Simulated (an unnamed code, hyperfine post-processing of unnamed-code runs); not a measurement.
# LiMnP2O7: isotropic lines and sites in a paramagnetic 7Li spectrum

Calculated values: DFT, PBEsol+U, plane-wave PAW, default files (PAW set soft_2), collinear spin, scalar-relativistic (unnamed code), contact and point-dipole shifts scaled to 340 K with Θ = 0 K (a pure Curie law); spin-only moments, above the ordering temperature.

```xyz
22
Lattice="4.7267 0.0000 0.0000 0.0000 8.1616 0.0000 -2.3262 0.0000 6.6041" Properties=species:S:1:pos:R:3 pbc="T T T"
Mn    1.9209    2.0946    5.1008
Mn    0.4797    6.1754    1.5033
P     2.8510    7.6373   -0.0831
P    -0.4505    3.5565    6.6872
P    -0.4105    0.3794    3.9121
P     2.8110    4.4602    2.6920
O     0.4402    1.6548    3.9709
O     1.9604    5.7356    2.6332
O    -0.3037    7.8720    2.5653
O     2.7042    3.7912    4.0387
O     2.8589    0.6649    4.2814
O    -0.4583    4.7457    2.3227
O     3.5370    0.8106    0.0889
O    -1.1365    4.8914    6.5152
O     1.5366    7.6077    0.7105
O     0.8639    3.5269    5.8936
O     3.7578    6.4239    0.1670
O    -1.3573    2.3431    6.4371
O     0.1466    7.4473    4.9656
O     2.2539    3.3665    1.6385
Li    0.4128    0.9813    1.1840
Li    1.9877    5.0621    5.4201
```

7Li MAS at 9.4 T (155.6 MHz), 30 kHz, 340 K; contact and dipolar shift alone, no orbital or quadrupolar part; lines under 1.5 % of the strongest are left out. Lines of the NMR spectrum (strongest = 100):

| position (ppm) | intensity |
| --- | --- |
| -914.4 | 3.6 |
| -721.5 | 13 |
| -528.7 | 37 |
| -335.8 | 66 |
| -143.0 | 83 |
| 49.9 | 89 |
| 242.8 | 100 |
| 435.6 | 66 |
| 628.5 | 48 |
| 821.3 | 68 |
| 1014.2 | 42 |
| 1207.1 | 20 |
| 1399.9 | 6.6 |
| 1592.8 | 1.8 |

**Question.** Which lines are isotropic ones rather than spinning sidebands, and which Li atoms give them?

Sidebands are spaced by 193 ppm (the spinning rate over the resonance of 155.6 MHz). An isotropic line need not be the tallest: it is the area-weighted centre of its own family of sidebands, and the one that stays put when the rate is changed. Isotropic shifts: 243 ppm for atom 21 and the 1 atom equivalent to it (2 Mn through links of 92 to 100° (4)), reduced anisotropy 1036 ppm.

Cost of the run (unnamed code, SCF and fields at the nuclei, PBEsol+U, spin-polarised, LiMnP2O7, 22 atoms, k-mesh 5×3×3, cutoff 420 eV): 33 s of wall time on 4 threads of Intel Xeon Platinum 8375C at 2.90GHz (Ice Lake), shared host.

[Logs are printed without paths, hosts, clocks, repeated set-up lines and the standing remarks that a program may print on its own settings, such as how far it seeks lower states.]

[Hosts, paths, dates, database ids (printed as entryN), source tags and the programs' standing remarks are cut or masked in the printed files.]
